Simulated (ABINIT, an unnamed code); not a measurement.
# SnAs (Fm-3m): phonons and their coupling to the electrons, part 6 of 6

Aim: phonons of metallic SnAs (Fm-3m) and how strongly they couple to the electrons.

ABINIT 10.8.3; DFT PBE, scalar-relativistic, plane waves, PseudoDojo norm-conserving pseudopotentials.

So far, electron-phonon coupling constant: step 10 (electron-phonon sums) 0.521; step 11 (integration Gaussian, broadening 0.005 Ha) 0.756; step 12 (integration Gaussian, broadening 0.01 Ha) 0.753. Also logarithmic mean frequency weighted by the coupling (K): step 10 143; step 11 138; step 12 139.

The database entry behind the starting cell differs from later determinations by our own check (an axis about 0.7 % short against later determinations), so it need not match the best structure at ambient conditions.

**14. Cross-check with the unnamed code**

The same cell goes through another code at the same cutoff. The files are of one family, but the unnamed code's library holds files of its own making for some heavy elements, so those for Sn may differ.

This step: DFT PBE, scalar-relativistic, plane waves, norm-conserving pseudopotentials of its library (PseudoDojo's, some remade) (unnamed code).

input.yaml reads:

```yaml
crystal:
  lattice:
    - [0.0, 2.9061803708, 2.9061803708]
    - [2.9061803708, 0.0, 2.9061803708]
    - [2.9061803708, 2.9061803708, 0.0]
  atoms:
    - { symbol: Sn, position: [0.0, 0.0, 0.0] }
    - { symbol: As, position: [0.5, 0.5, 0.5] }
kpoints:
  mp_grid: { grid: [8, 8, 8] }
hamiltonian:
  xc: pbe
  pseudopotentials: { kind: nc, accuracy: standard }
scf:
  occupations: { method: gaussian, width: 0.27211 }
output:
  eigenvalues: true
basis:
  ecutwfc: 1034.033
phonons:
  method: dfpt
  qmesh: [4, 4, 4]
  temperatures: { t_max: 1000, t_step: 50 }
  qpath:
    path:
      - [[0.0, 0.0, 0.0], [0.5, 0.0, 0.5], [0.625, 0.25, 0.625]]
      - [[0.375, 0.375, 0.75], [0.0, 0.0, 0.0], [0.5, 0.5, 0.5], [0.5, 0.25, 0.75], [0.5, 0.0, 0.5]]
    npoints: 10
  electrical_resistivity: { temperatures: [77, 300], mesh: [16, 16, 16] }
```

Run with:

```sh
dft run input.yaml --threads 16 --pin off --max-ram 32768MiB --backend cpu --events-out ev --progress --plain --runs-dir out
```

Numbers of over 12 decimals in the logs are rounded to 6 here.

The program printed:

```text
Warning: basis.ecutwfc = 1034.033 eV is below the records' recommended 1142.878222 eV, and the density's cutoff is lower with it unless basis.ecutrho_ratio is high enough to keep the records' density cutoff: compare with a run at a higher cutoff
Engine: dft, aarch64-unknown-linux-gnu
Pseudopotentials: kind: nc
Pseudopotential: Sn, nc, valence charge 14, recommended cutoff 979.609905 eV (normal), Sn.nc.paw (PseudoDojo's, or run here from an input of PseudoDojo's; its table is named by hamiltonian.pseudopotentials.accuracy)
Pseudopotential: As, nc, valence charge 15, recommended cutoff 1142.878222 eV (normal), As.nc.paw (PseudoDojo's, or run here from an input of PseudoDojo's; its table is named by hamiltonian.pseudopotentials.accuracy)
Functional definition: PBE
  parameter kappa = 0.804
  parameter beta = 0.066725
  exchange = pbe_x(kappa = kappa, mu = beta*pi^2/3)
  correlation = pbe_c(beta = beta)
Crystal: 2 atoms, lattice volume = 49.091 Å³
Basis set: ecut = 1034.033 eV, 3719 PW (Γ), exchange–correlation on 90×90×90 points (8 copies of the dense FFT grid, shifted against one another)
Bands: 19, of which v1, the nominal top of the filled ones, is band 15 counted from 1 (14 counted from 0)
Symmetry: 48 space group operations
k-points: 29 of 512
Non-local potential: Sn, projectors of the file, l = 0: 2, l = 1: 2, l = 2: 2, l = 3: 2
Non-local potential: As, projectors of the file, l = 0: 2, l = 1: 2, l = 2: 2
Initial density: superposition of atomic densities (chi_scale 0.1, normalization cell, long waves kept (reshape's long-wave potential 0.00 eV rms))
Initial wavefunctions: pseudopotential atomic-orbital guess
Functional: x = pbe(κ = 0.804, μ = 0.219515), c = pbe(β = 0.066725)
SCF iter   1: F=—  HF=-5031.609698 eV  |F-HF|=—  |Δ(HF+E_count)|=         —  Δρ=1.96e-2  dr2=1.38e-1  ethr=3.10e-3  ⟨swp⟩=5.1  Hψ=2421  notcnv=0
preconditioner: auto → Kerker (q_TF=auto, 2.499 Å⁻¹)  [metal: Δε(μ)=0.017 eV  Ē_g=18.093 eV  σ=0.272 eV  W_gap=0.04  n_scr=14 (ndim 8)  ℏωp=23.1 eV  f_vac=0.000  D(μ)=0.99/eV (n_scr^D=8)]
SCF iter   2: F=—  HF=-5031.594424 eV  |F-HF|=—  |Δ(HF+E_count)|=   1.53e-2  Δρ=1.18e-2  dr2=5.72e-2  ethr=4.78e-4  ⟨swp⟩=1.0  Hψ=783  notcnv=0
SCF iter   3: F=—  HF=-5031.592325 eV  |F-HF|=—  |Δ(HF+E_count)|=   2.10e-3  Δρ=2.37e-3  dr2=1.79e-3  ethr=1.97e-4  ⟨swp⟩=2.0  Hψ=695  notcnv=0
SCF iter   4: F=—  HF=-5031.593030 eV  |F-HF|=—  |Δ(HF+E_count)|=   7.04e-4  Δρ=7.91e-4  dr2=1.71e-4  ethr=6.19e-6  ⟨swp⟩=2.0  Hψ=972  notcnv=0
SCF iter   5: F=—  HF=-5031.593070 eV  |F-HF|=—  |Δ(HF+E_count)|=   4.00e-5  Δρ=2.19e-4  dr2=2.71e-5  ethr=5.88e-7  ⟨swp⟩=2.1  Hψ=951  notcnv=0
SCF iter   6: F=—  HF=-5031.593084 eV  |F-HF|=—  |Δ(HF+E_count)|=   1.38e-5  Δρ=4.16e-5  dr2=1.21e-6  ethr=9.35e-8  ⟨swp⟩=2.0  Hψ=686  notcnv=0
SCF iter   7: F=—  HF=-5031.593151 eV  |F-HF|=—  |Δ(HF+E_count)|=   6.70e-5  Δρ=7.56e-6  dr2=1.70e-8  ethr=4.17e-9  ⟨swp⟩=2.0  Hψ=685  notcnv=0
SCF iter   8: F=—  HF=-5031.593151 eV  |F-HF|=—  |Δ(HF+E_count)|=   3.00e-9  Δρ=1.10e-6  dr2=4.11e-10  ethr=5.85e-11  ⟨swp⟩=2.0  Hψ=976  notcnv=0
SCF iter   9: F=—  HF=-5031.593151 eV  |F-HF|=—  |Δ(HF+E_count)|=  4.18e-10  Δρ=2.68e-7  dr2=1.82e-11  ethr=1.42e-12  ⟨swp⟩=2.0  Hψ=974  notcnv=0
SCF iter  10: F=-5031.593151 eV  HF=-5031.593151 eV  |F-HF|=9.09e-13  |Δ(HF+E_count)|=  1.09e-11  Δρ=4.85e-8  dr2=4.00e-13  ethr=1.00e-12  ⟨swp⟩=6.8  Hψ=2613  notcnv=0
SCF 1 converged in 10 iterations: F = -5031.593151 eV  dr2 = 4.00e-13
phonons: the bands overlap, so this run is a metal and interpolates without the dipole-dipole term. If the crystal is really an insulator or semiconductor, its LO-TO splitting is missing
NSCF: frozen V_eff on 29 k-points
NSCF: frozen V_eff on 59 k-points
DFPT response loops at q = (0, 0, 0) (fractional): preconditioner auto → Kerker (q_TF=auto, 2.499 Å⁻¹) (partly filled bands, converged f_vac=0.000); β = 1.00, the filter's whole step (`scf.mixing.beta` (0.50) is not read by the response loops under this deck's `scf.mixing.preconditioner`; to damp them name `kerker` or `kerker_dos`, under which they read `scf.mixing.beta`, and type it under 1.00, their step now; both keys bind the ground state too); Broyden in place of MSR1
NSCF: frozen V_eff on 576 k-points
DFPT response loops at q = (0, 0, 0.25) (fractional): mixed as the last ones told, above
NSCF: frozen V_eff on 300 k-points
DFPT response loops at q = (0, 0, -0.5) (fractional): mixed as the last ones told, above
NSCF: frozen V_eff on 328 k-points
DFPT response loops at q = (0, 0.25, 0.25) (fractional): mixed as the last ones told, above
NSCF: frozen V_eff on 1024 k-points
DFPT response loops at q = (0, 0.25, -0.5) (fractional): mixed as the last ones told, above
NSCF: frozen V_eff on 576 k-points
DFPT response loops at q = (0, 0.25, -0.25) (fractional): mixed as the last ones told, above
NSCF: frozen V_eff on 190 k-points
DFPT response loops at q = (0, -0.5, -0.5) (fractional): mixed as the last ones told, above
NSCF: frozen V_eff on 328 k-points
DFPT response loops at q = (0.25, -0.5, -0.25) (fractional): mixed as the last ones told, above
SCF iter   1: F=—  HF=-5031.609698 eV  |F-HF|=—  |Δ(HF+E_count)|=         —  Δρ=1.96e-2  dr2=1.38e-1  ethr=3.10e-3  ⟨swp⟩=5.1  Hψ=2421  notcnv=0
SCF iter   2: F=—  HF=-5031.594424 eV  |F-HF|=—  |Δ(HF+E_count)|=   1.53e-2  Δρ=1.18e-2  dr2=5.72e-2  ethr=4.78e-4  ⟨swp⟩=1.0  Hψ=783  notcnv=0
SCF iter   3: F=—  HF=-5031.592325 eV  |F-HF|=—  |Δ(HF+E_count)|=   2.10e-3  Δρ=2.37e-3  dr2=1.79e-3  ethr=1.97e-4  ⟨swp⟩=2.0  Hψ=695  notcnv=0
SCF iter   4: F=—  HF=-5031.593030 eV  |F-HF|=—  |Δ(HF+E_count)|=   7.04e-4  Δρ=7.91e-4  dr2=1.71e-4  ethr=6.19e-6  ⟨swp⟩=2.0  Hψ=972  notcnv=0
SCF iter   5: F=—  HF=-5031.593070 eV  |F-HF|=—  |Δ(HF+E_count)|=   4.00e-5  Δρ=2.19e-4  dr2=2.71e-5  ethr=5.88e-7  ⟨swp⟩=2.1  Hψ=951  notcnv=0
SCF iter   6: F=—  HF=-5031.593084 eV  |F-HF|=—  |Δ(HF+E_count)|=   1.38e-5  Δρ=4.16e-5  dr2=1.21e-6  ethr=9.35e-8  ⟨swp⟩=2.0  Hψ=686  notcnv=0
SCF iter   7: F=—  HF=-5031.593151 eV  |F-HF|=—  |Δ(HF+E_count)|=   6.70e-5  Δρ=7.56e-6  dr2=1.70e-8  ethr=4.17e-9  ⟨swp⟩=2.0  Hψ=685  notcnv=0
SCF iter   8: F=—  HF=-5031.593151 eV  |F-HF|=—  |Δ(HF+E_count)|=   3.00e-9  Δρ=1.10e-6  dr2=4.11e-10  ethr=5.85e-11  ⟨swp⟩=2.0  Hψ=976  notcnv=0
SCF iter   9: F=—  HF=-5031.593151 eV  |F-HF|=—  |Δ(HF+E_count)|=  4.18e-10  Δρ=2.68e-7  dr2=1.82e-11  ethr=1.42e-12  ⟨swp⟩=2.0  Hψ=974  notcnv=0
SCF iter  10: F=-5031.593151 eV  HF=-5031.593151 eV  |F-HF|=0.00e0  |Δ(HF+E_count)|=  1.09e-11  Δρ=4.81e-8  dr2=3.94e-13  ethr=1.00e-12  ⟨swp⟩=3.0  Hψ=1355  notcnv=0
SCF 2 converged in 10 iterations: F = -5031.593151 eV  dr2 = 3.94e-13
NSCF: frozen V_eff on 29 k-points
NSCF: frozen V_eff on 145 k-points
[...]
SCF converged after 10 iterations
Free energy (F): -5031.593151 eV
Harris-Foulkes:  -5031.593151 eV  (|F-HF|=9.09e-13)
Internal energy: -5031.555646 eV  (E = F + TS)
E sigma→0 (E₀):  -5031.574398 eV
Entropy (-TS):   -0.037505 eV (-18.753 meV/atom)
Fermi energy:    10.582848 eV
--- Per-component energies (eV) ---
  E_band       = -308.643635
  E_kinetic    = 3352.661210
  E_local      = -2983.078571  (includes V_loc(G=0)·N_el)
  E_nonlocal   = -2492.367155
  E_hartree    = 1296.343423
  E_xc         = -1247.183406
  E_vxc        = -778.545975  (∫ρ·V_xc dr)
  E_ewald      = -2957.931148
  E_smearing   = -0.037505  (= −TS)
  E_closure    = -0.000000  (closes the sum)
  Σ components = -5031.593151   (vs F -5031.593151, Δ=0.00e0)
--- Band table (eV; the first three rows and the last of 29) ---
  k-point 0: bands = [... 11 lower, 7.6954, 9.6343, 9.6343, 9.6343, 15.9540, 15.9540, 15.9540, 16.7219]
  k-point 1: bands = [... 11 lower, 6.5804, 9.6566, 9.6566, 10.4162, 15.0073, 15.0073, 15.0648, 16.7204]
  k-point 2: bands = [... 11 lower, 4.8241, 9.7537, 9.7537, 11.1719, 13.6060, 13.6060, 13.9308, 17.2240]
  k-point 28: bands = [... 11 lower, 3.7437, 6.1102, 6.1102, 11.4735, 12.7594, 16.6380, 16.6380, 19.1447]
--- Phonons (Γ-DFPT): 2 representative perturbations + reference (Σ response iterations 8) ---
  ASR residual: 4.438e-5 → 0.000e0 eV/Å²; symmetrization residual: 5.975e-7 eV/Å²
  ASR residual per site (eV/Å²): 2.14e-5 4.44e-5
  Γ frequencies (cm⁻¹): 0.00 0.00 0.00 73.62 73.62 73.62
--- Phonons (arbitrary-q DFPT): 8 irreducible q on the 4×4×4 mesh ---
  q = [0.0000, 0.0000, 0.0000] (star 1, of the zone-centre solve; hermiticity 1.31e-6, symmetrization 6.26e-14): -0.00 0.00 0.00 73.62 73.62 73.62
  q = [0.0000, 0.0000, 0.2500] (star 8, 2 solved perturbations on 288 of 512 k-point pairs; hermiticity 7.41e-9, symmetrization 1.82e-12, the responses' own estimated error 2.9e-7 eV/Å²): 63.14 63.14 82.53 101.23 101.23 108.12
  q = [0.0000, 0.0000, -0.5000] (star 4, 2 solved perturbations on 150 of 512 k-point pairs; hermiticity 7.84e-13, symmetrization 1.69e-12, the responses' own estimated error 3.0e-7 eV/Å²): 98.04 98.04 119.92 119.92 131.00 140.79
  q = [0.0000, 0.2500, 0.2500] (star 6, 4 solved perturbations in 528 linear systems a pass and spin channel, the states on 164 of 512 k-point pairs; hermiticity 3.77e-9, symmetrization 2.89e-12, the responses' own estimated error 3.4e-7 eV/Å²): 37.83 37.83 70.80 70.80 103.07 136.70
  q = [0.0000, 0.2500, -0.5000] (star 24, 4 solved perturbations in 1600 linear systems a pass and spin channel, the states on 512 of 512 k-point pairs; hermiticity 5.75e-9, symmetrization 1.33e-12, the responses' own estimated error 3.0e-7 eV/Å²): 68.72 73.60 94.93 120.03 120.07 129.36
  q = [0.0000, 0.2500, -0.2500] (star 12, 4 solved perturbations in 904 linear systems a pass and spin channel, the states on 288 of 512 k-point pairs; hermiticity 3.61e-9, symmetrization 1.02e-12, the responses' own estimated error 3.3e-7 eV/Å²): 52.49 92.30 107.83 117.13 126.50 130.60
  q = [0.0000, -0.5000, -0.5000] (star 3, 4 solved perturbations in 308 linear systems a pass and spin channel, the states on 95 of 512 k-point pairs; hermiticity 3.07e-9, symmetrization 5.03e-12, the responses' own estimated error 3.6e-7 eV/Å²): 39.48 39.48 56.74 95.33 95.33 136.38
  q = [0.2500, -0.5000, -0.2500] (star 6, 4 solved perturbations in 502 linear systems a pass and spin channel, the states on 164 of 512 k-point pairs; hermiticity 2.09e-9, symmetrization 3.34e-12, the responses' own estimated error 3.5e-7 eV/Å²): 54.59 54.59 99.97 118.46 118.46 118.51
  sum rule: each row above includes the acoustic sum rule's correction from the zone centre's row sums; it moved no ω² by more than (0.40 cm⁻¹)²
  mesh force constants: q→R imaginary residual 3.52e-18; ASR residual 4.438e-5 → 0.000e0 eV/Å²; symmetrization residual 3.109e-15 eV/Å²
  interpolated dispersion: 62 rows × 6 modes
  density of states and harmonic sums: on the 20×20×20 q-mesh, interpolated from the force constants of a 4×4×4 supercell (no non-analytic term)
  largest difference from the sums on the solved wave vectors: F 1.20e-2 eV, S 1.60e-5 and C_V 4.01e-6 eV/K
  zero-point energy: 0.035742 eV/cell   skipped modes (ω ≤ 0): 3   left out of the sums: 6.25e-5 of the cell's modes: C_V's classical limit lies that fraction below 3 k_B per atom; for a crystal, a wire or a layer, F and S can be off by more, and a phonons.interpolated_qmesh denser along its periods is the remedy for the sampling
--- Electrical resistivity: potentials and phonons of a 4×4×4 supercell ---
  scattering by harmonic phonons alone, with no dipole-dipole term; scattering by other electrons, impurities, surfaces and spin disorder is left out, and so is spin–orbit coupling
  the resistivity is that of a variational response, whose dependence on the energy is improved iteratively
  at the Fermi level of each mesh (of a tensor a third of its trace):
           mesh   spin    states/(eV spin)  plasma energy (eV)         λ      λ_tr    ħω_log (meV)
       16×16×16                     0.3441              8.2969    0.5627    0.6292          12.589
          8×8×8                     0.3690              7.7845    0.5945    0.6570          12.691
          4×4×4                     0.4239              5.8101    0.6866    0.7573          12.880
  resistivity on the deck's mesh, µΩ·cm:
     T (K)       trace/3  mesh converged            xx            yy            zz    lowest order   relaxation time
     77.00      1.8812e0              no      1.8812e0      1.8812e0      1.8812e0        2.0293e0          1.7378e0
    300.00      1.0658e1              no      1.0658e1      1.0658e1      1.0658e1        1.0791e1          9.6436e0
  mean free path at 77 K (of a tensor a third of its trace): 57.6 nm by what each carries, 52.8 by the Fermi surface alone
  Hall coefficient in a weak field at 77 K (a third of the trace): -2.074e-10 m³/C (as a tensor it moves by 6.6 % between the two finest meshes); by each state's relaxation time: -1.978e-10 m³/C; by a constant relaxation time: -1.962e-10 m³/C
  mean free path at 300 K (of a tensor a third of its trace): 9.62 nm by what each carries, 9.33 by the Fermi surface alone
  Hall coefficient in a weak field at 300 K (a third of the trace): -1.955e-10 m³/C (as a tensor it moves by 5.3 % between the two finest meshes); by each state's relaxation time: -1.931e-10 m³/C; by a constant relaxation time: -1.963e-10 m³/C
  the resistivity times a path that all electrons share, by the Fermi surface of the deck's mesh alone (a third of the trace): 9.942e-16 Ω·m²
  not converged in the mesh (λ; λ_tr; the resistivity at 77 K by 18.12 %; the resistivity at 300 K by 19.24 %): between neighbouring meshes, the two finest first, λ moves by 5.65 % and 15.50 %, λ_tr by 4.41 % and 15.27 % and the resistivity by up to 19.24 % and 105.12 %; an estimate, no bound, puts it up to 6.3e-7 % above the Boltzmann equation's exact value after up to 4 iterations (at most 30 are made, fewer where the estimate is under 1.0e-6 % of each spin channel's own resistivity)
  vibrations of 64 cells: unjudged by the run; compare a larger repeat
  the changes of the potential over all sites missed a rigid shift's by 0.00 % (the site terms' by 0.00 %)
  at the force constants' own smearing the fine mesh and the k-points of their solves give squared frequencies that differ by 43.1 % of the larger at the most, at (0, 0.25, 0.25)
```

Wall time 2.7 min (16 threads of Arm Neoverse V2, shared host); peak memory 4.7 GiB.

Numbers from this step:

| Property | Result |
| --- | --- |
| sum-rule residual before enforcement | 4.44e-5 eV/Å² |
| mean frequency | 96.1 cm⁻¹ |
| Debye temperature (second moment) | 186 K |
| logarithmic mean frequency | 91.2 cm⁻¹ |
| electron-phonon coupling constant | 0.5627 |
| logarithmic mean frequency weighted by the coupling | 146.1 K |
| highest optical zone-centre mode (no LO-TO term) | 73.62 cm⁻¹ |
| lowest optical zone-centre mode | 73.62 cm⁻¹ |
| lowest mode on the q mesh (acoustic ones at the zone centre apart) | 37.83 cm⁻¹ |
| zero-point energy per atom | 17.87 meV |
| vibrational entropy at 300 K | 45.81 J/(mol atoms K) |

The alpha^2 F has structure finer than the step of the table below, so its rows give means over 0.5 meV, whole bins alone (the curve runs from 0.035 to 17.8 meV). Peaks (meV: height): 15.56: 1.14, 16.67: 1.35.

Table of alpha^2 F by phonon energy; means over each step:

phonon energy (meV), alpha^2 F and a bar:
```
      1.0       0.00 
      1.5       0.00 
      2.0       0.00 
      2.5       0.00 
      3.0       0.00 
      3.5       0.00 
      4.0       0.00 
      4.5       0.01 
      5.0       0.01 
      5.5       0.03 #
      6.0       0.04 #
      6.5       0.05 #
      7.0       0.06 ##
      7.5       0.09 ###
      8.0       0.09 ##
      8.5       0.09 ###
      9.0       0.09 ###
      9.5       0.11 ###
     10.0       0.19 #####
     10.5       0.22 ######
     11.0       0.23 #######
     11.5       0.24 #######
     12.0       0.26 #######
     12.5       0.28 ########
     13.0       0.36 ##########
     13.5       0.40 ###########
     14.0       0.43 ############
     14.5       0.47 ##############
     15.0       0.57 ################
     15.5       0.96 ############################
     16.0       0.57 ################
     16.5       1.05 ##############################
     17.0       0.42 ############
     17.5       0.06 ##
```

**15. The two compared: ABINIT PseudoDojo and the unnamed code, library NC**

Worked out from the results:

```yaml
root_mean_square_difference: 0.61 cm⁻¹
largest_difference: 1.1 cm⁻¹
root_mean_square_difference_on_the_path: 0.6 cm⁻¹
largest_difference_on_the_path: 1.1 cm⁻¹
```

The 12 of 45 modes that differ most. Frequencies side by side:

```
q (reciprocal lattice)  mode  ABINIT PseudoDojo (cm⁻¹)  unnamed, library NC (cm⁻¹)
                 0 0 0     4                     74.66                      73.62
                 0 0 0     5                     74.66                      73.62
                 0 0 0     6                     74.66                      73.62
           0.25 0.25 0     3                      71.9                       70.8
           0.25 0.25 0     4                      71.9                       70.8
            0.5 0.25 0     5                     120.8                      120.1
          -0.25 0.25 0     3                     108.6                      107.8
             0.5 0.5 0     4                      96.4                      95.33
             0.5 0.5 0     5                      96.4                      95.33
             0.5 0.5 0     6                     137.4                      136.4
        -0.25 0.5 0.25     5                     119.3                      118.5
        -0.25 0.5 0.25     6                     119.3                      118.5
```

The two runs side by side. Further quantities:

| quantity | ABINIT PseudoDojo | unnamed code, library NC |
| --- | --- | --- |
| λ | 0.5213 | 0.563 |
| ω_log (K) | 143.3 | 146.1 |

The interpolated bands of the two lie on top of each other.

At the solved wavevectors the largest difference (acoustic modes at Γ apart) is 0.8 % of the highest mode; λ differs by 7.4 %.

**16. Outcome**

```json
{
  "space group after relaxation": "Fm-3m",
  "volume per atom": "24.5 Å³",
  "highest optical zone-centre mode (no LO-TO term)": "74.7 cm⁻¹",
  "q mesh": "4×4×4",
  "lowest mode on the q mesh (acoustic ones at the zone centre apart)": "38.2 cm⁻¹",
  "zero-point energy per atom": "18.0 meV",
  "heat capacity at 300 K": "24.5 J/(mol atoms K)",
  "vibrational entropy at 300 K": "45.6 J/(mol atoms K)",
  "electron-phonon coupling constant": "0.521",
  "logarithmic mean frequency weighted by the coupling": "143.3 K",
  "density of states at the Fermi level": "0.792 states/eV/cell",
  "imaginary modes on the q mesh": "none",
  "largest difference from the unnamed code, library NC": "1.1 cm⁻¹"
}
```

These meshes don't fix the electron-phonon coupling of SnAs (Fm-3m): λ on the q mesh runs from 0.52 to 0.76 with the way of summing. SnAs (Fm-3m) is dynamically stable on the 4×4×4 mesh; its spectrum reaches 141 cm⁻¹. At the PBE level the optical modes of SnAs (Fm-3m) at the zone centre lie at 75 cm⁻¹. The base run prints -0.77 GPa, mostly the error of a finite basis; the relaxation, with a smoothed and higher cutoff, had brought the cell to rest. λ is 0.52 by tetrahedra on the dense mesh and 0.56 by the unnamed code's sums without a broadening; neither is converged in the meshes. ABINIT PseudoDojo and the unnamed code, library NC differ by 0.6 cm⁻¹ in the root mean square and by 1.1 cm⁻¹ at most, 0.8 % of the highest mode compared (acoustic modes at Γ left out; ABINIT's values are those before the sum rule); the two use different potentials, and the cell was not relaxed for the second set. These are harmonic frequencies at zero temperature: anharmonic shifts and linewidths and thermal expansion are left out. In a metal the frequencies hang on the k mesh and the smearing, most of all near Kohn anomalies. The runs are without spin polarisation, although the cell has an odd electron count or an open d or f shell, so a magnetic state was not tested. The unnamed code warns that the cutoff lies 10 % under the one recommended for these files; agreement at one cutoff is not convergence. The total energies of the two programs lie far apart, so at least one potential file in the unnamed code's library differs from the published one read by the first program.

[Host names and launcher messages were left out of these logs when they were recorded.]

[Logs are printed without paths, hosts, clocks, repeated set-up lines and the standing remarks that a program may print on its own settings, such as how far it seeks lower states.]

[Hosts, paths, dates, database ids (printed as entryN), source tags and the programs' standing remarks are cut or masked in the printed files.]
